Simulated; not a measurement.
# How many bands does the GW gap of AgCSO3F3 (R-3) need?, part 2 of 2

How do accuracy and time trade against each other in G0W0 on AgCSO3F3 (R-3)?

G0W0 on PBE, plane waves, PAW; PAW set soft_1. Known limits of the many-body steps: not at the basis limit; d shell near the gap, gap tends to lie low; no spin-orbit coupling.

So far. Step 2 (164 empty bands, screening to 42 eV): The gap on the mesh goes from 2.79 eV to 5.42 eV, a correction of +2.63 eV. Between the two edge states, bare exchange in place of the xc potential would open the gap by 10.73 eV, and correlation takes back 8.10 eV. Step 3 (465 empty bands, screening to 84 eV): Against the run with 4×4×4 mesh, 164 empty bands, screening to 42 eV, PAW set soft_1 files, the gap moves by −0.22 eV.

In doubt: one-shot GW on d or f shells is unsure (steps 2, 3, 4, 5), so the values of those runs are not to be relied on.

### 4. 1000 empty bands, screening to 140 eV

input.yaml

```yaml
crystal:
  lattice:
    - [2.656, 1.533442315, 10.8866666667]
    - [-2.656, 1.533442315, 10.8866666667]
    - [0.0, -3.0668846299, 10.8866666667]
  atoms:
    - { symbol: Ag, position: [0.664832546, 0.664832546, 0.664832546] }
    - { symbol: Ag, position: [0.335167454, 0.335167454, 0.335167454] }
    - { symbol: C, position: [0.116461507, 0.116461507, 0.116461507] }
    - { symbol: C, position: [0.883538493, 0.883538493, 0.883538493] }
    - { symbol: S, position: [0.0590977777, 0.0590977777, 0.0590977777] }
    - { symbol: S, position: [0.9409022223, 0.9409022223, 0.9409022223] }
    - { symbol: O, position: [0.7831085878, 0.0394715722, 0.3215094394] }
    - { symbol: O, position: [0.3215094394, 0.7831085878, 0.0394715722] }
    - { symbol: O, position: [0.0394715722, 0.3215094394, 0.7831085878] }
    - { symbol: O, position: [0.2168914122, 0.9605284278, 0.6784905606] }
    - { symbol: O, position: [0.6784905606, 0.2168914122, 0.9605284278] }
    - { symbol: O, position: [0.9605284278, 0.6784905606, 0.2168914122] }
    - { symbol: F, position: [0.348794923, 0.1646414406, 0.8767344618] }
    - { symbol: F, position: [0.8767344618, 0.348794923, 0.1646414406] }
    - { symbol: F, position: [0.1646414406, 0.8767344618, 0.348794923] }
    - { symbol: F, position: [0.651205077, 0.8353585594, 0.1232655382] }
    - { symbol: F, position: [0.1232655382, 0.651205077, 0.8353585594] }
    - { symbol: F, position: [0.8353585594, 0.1232655382, 0.651205077] }
kpoints:
  mp_grid: { grid: [4, 4, 4] }
hamiltonian:
  xc: pbe
  pseudopotentials: { kind: paw, paw: { folder: soft_1 } }
scf:
  occupations: { method: fixed }
gw:
  n_empty_bands: 1000
  ecut_chi: 140.0
  qp_bands: [v4, c4]
  qp_kpoints: band_edges
  screening: { model: contour_deformation }
```

On the command line:

```sh
$ dft run input.yaml --threads 2 --pin off --max-ram 92160MiB --backend cuda --events-out ev --progress --plain --runs-dir out --devices 1 --max-vram 13GiB
```

Numbers of over 12 decimals in the logs are rounded to 6 here.

Output:

```text
GPUs: using 1 of 1 available (devices: 1).
[...]
GPU FFT provider: cuFFT
GPU libraries: cuBLAS 13.8.2, cuFFT 12.4.0, cuSOLVER 12.3.4
Crystal: 18 atoms, lattice volume = 266.037 Å³
Basis set: ecut = 420 eV, 5167 PW (Γ)
Bands: 86, of which v1, the nominal top of the filled ones, is band 68 counted from 1 (67 counted from 0)
Symmetry: 6 space group operations
[...]
k-points: 14 of 64
[...]
0    72      9.1728    -9.9638    -4.3414   -15.8413  0.8153    10.7416    10.7088  root
[...]
13    69      5.5870   -10.7985    -3.6564   -15.4809  0.8265     6.6208     6.6129  root
    13    70      8.5071    -6.9202    -3.6152   -11.6513  0.8471     9.6380     9.6230  root
    13    71      8.9569    -9.9822    -4.1324   -15.6997  0.8221    10.5595    10.5420  root
    13    72      9.0181    -9.3478    -3.8863   -14.7276  0.8251    10.5370    10.5115  root
[key lines of the parts left out:]
SCF converged after 10 iterations
Free energy (F): -25732.355148 eV
Fermi energy:    2.772704 eV
```

Elapsed: 6.1 min, on 1 × NVIDIA H100 80GB HBM3 (shared by 6 runs) with 2 threads of AMD EPYC 7R13 (Zen 3), shared host; peak memory 5.5 GiB; 11 min of CPU time.

Numbers from this step:

```
bands summed                                 : 1068
RPA ε∞ on this mesh (eigenvalues)            : 2.278, 2.451, 2.451
plane waves in the screening matrix          : 987
G0W0 gap on the mesh                         : 5.248 eV
k of the valence top                         : 0, 0.25, -0.5
k of the conduction bottom                   : 0, 0, 0
starting gap on the mesh                     : 2.792 eV
least direct G0W0 gap on the computed points : 5.927 eV
```

Against the run with 4×4×4 mesh, 465 empty bands, screening to 84 eV, PAW set soft_1 files, the gap moves by +0.04 eV.

### 5. Changing the k mesh: 2×2×2 mesh, 465 empty bands, screening to 84 eV, PAW set soft_1 files

A second mesh at equal bands and cutoff isolates the sampling error. Bands and cutoff differ from the step before, so it is read against an earlier run that matches them.

Edit input.yaml of step 4 so:

```diff
@@ -25,3 +25,3 @@
 kpoints:
-  mp_grid: { grid: [4, 4, 4] }
+  mp_grid: { grid: [2, 2, 2] }
 hamiltonian:
@@ -32,4 +32,4 @@
 gw:
-  n_empty_bands: 1000
-  ecut_chi: 140.0
+  n_empty_bands: 465
+  ecut_chi: 84
   qp_bands: [v4, c4]
```

Output:

```text
GPUs: using 1 of 1 available (devices: 1).
[...]
GPU FFT provider: cuFFT
GPU libraries: cuBLAS 13.8.2, cuFFT 12.4.0, cuSOLVER 12.3.4
Crystal: 18 atoms, lattice volume = 266.037 Å³
Basis set: ecut = 420 eV, 5167 PW (Γ)
Bands: 86, of which v1, the nominal top of the filled ones, is band 68 counted from 1 (67 counted from 0)
Symmetry: 6 space group operations
[...]
k-points: 4 of 8
[...]
0    72      9.1749    -9.9361    -4.1503   -15.8417  0.8187    10.9719    10.9301  root
[...]
3    69      5.5899   -10.7620    -3.4783   -15.4815  0.8306     6.8432     6.8310  root
     3    70      8.5100    -6.8211    -3.5609   -11.6151  0.8508     9.7648     9.7431  root
     3    71      8.9574    -9.9770    -3.9941   -15.7238  0.8243    10.7486    10.7100  root
     3    72      9.0222    -9.3050    -3.6920   -14.7158  0.8291    10.7758    10.7410  root
[key lines of the parts left out:]
SCF converged after 10 iterations
Free energy (F): -25732.323077 eV
Fermi energy:    2.755599 eV
```

It took 18 s on 1 × NVIDIA H100 80GB HBM3 (shared by 6 runs) with 2 threads; peak memory 1.6 GiB.

Numbers from this step:

| Quantity | Value |
| --- | --- |
| bands summed | 533 |
| RPA ε∞ on this mesh (eigenvalues) | 2.302, 2.510, 2.510 |
| plane waves in the screening matrix | 443 |
| G0W0 gap on the mesh | 5.339 eV |
| k of the valence top | 0, -0.5, -0.5 |
| k of the conduction bottom | 0, 0, 0 |
| starting gap on the mesh | 2.812 eV |
| least direct G0W0 gap on the computed points | 6.048 eV |

Against the run with 4×4×4 mesh, 465 empty bands, screening to 84 eV, PAW set soft_1 files, the gap moves by +0.13 eV. A band edge is found at another k point on this mesh.

### 6. The runs together

Times are wall times on 1 × NVIDIA H100 80GB HBM3 (shared by 6 runs) with 2 threads of AMD EPYC 7R13 (Zen 3), shared host, good to a factor of about two.

| mesh | files | frequency | bands summed | cutoff (eV) | start (eV) | G0W0 (eV) | time | host memory (GiB) |
| --- | --- | --- | --- | --- | --- | --- | --- | --- |
| 4×4×4 | PAW set soft_1 | contour deformation | 232 | 42 | 2.792 | 5.425 | 92 s | 1.6 |
| 4×4×4 | PAW set soft_1 | contour deformation | 533 | 84 | 2.792 | 5.208 | 4.3 min | 2.7 |
| 4×4×4 | PAW set soft_1 | contour deformation | 1068 | 140 | 2.792 | 5.248 | 6.1 min | 5.5 |
| 2×2×2 | PAW set soft_1 | contour deformation | 533 | 84 | 2.812 | 5.339 | 18 s | 1.6 |

The parts of the quasiparticle energy at the two band edges (eV; QP = start + Σx + Σc − Vxc):

| run | edge | start | Σx | Σc | Vxc | Z | QP |
| --- | --- | --- | --- | --- | --- | --- | --- |
| 232 bands | valence top | 2.77 | -32.38 | 4.84 | -26.37 | 0.79 | 1.61 |
| 232 bands | conduction bottom | 5.56 | -10.70 | -3.26 | -15.42 | 0.84 | 7.03 |
| 533 bands | valence top | 2.77 | -32.38 | 4.78 | -26.37 | 0.78 | 1.55 |
| 533 bands | conduction bottom | 5.56 | -10.70 | -3.53 | -15.42 | 0.83 | 6.75 |
| 1068 bands | valence top | 2.77 | -32.38 | 4.58 | -26.37 | 0.78 | 1.35 |
| 1068 bands | conduction bottom | 5.56 | -10.70 | -3.69 | -15.42 | 0.83 | 6.59 |

### 7. What came out

```yaml
232_bands_42_ev: 5.425 eV
533_bands_84_ev: 5.208 eV
1068_bands_140_ev: 5.248 eV
mesh_and_start: 4×4×4, PBE
```

From 232 to 1068 bands the gap moves by −0.18 eV while the time grows 4.0-fold. Σc changes by −0.26 eV at the valence top and −0.44 eV at the conduction bottom, so the levels themselves move more than the gap between them. The gap turns back along the series, so no limit is drawn from it. On the 2×2×2 mesh in place of 4×4×4 the gap differs by +0.13 eV, of which +0.02 eV is already in the start. The 4×4×4 mesh misses a band edge: over a band path and its finer mesh (run apart) the PBE gap is 2.69 eV, so the G0W0 gap over the zone may lie about 0.10 eV below its value on the mesh. A d shell, filled or nearly so, lies near the gap. One-shot GW converges very slowly in bands there, not always from below, and on a semilocal start the gap tends to come out low; starts rich in exact exchange can overshoot instead. The many-body steps are scalar-relativistic: spin-orbit coupling is not in them.

[Paths, hosts, dates, memory and timing lines, banners, echoed tables and standing remarks are left out of the program output.]

[Logs are printed without paths, hosts, clocks, repeated set-up lines and the standing remarks that a program may print on its own settings, such as how far it seeks lower states.]

[Runs of the session that timed out or met a known fault of the program may be left out.]

[Cells called generated may have been cut or substituted from an entry of the Crystallography Open Database or the Materials Project.]

[Hosts, paths, dates, database ids (printed as entryN), source tags and the programs' standing remarks are cut or masked in the printed files.]
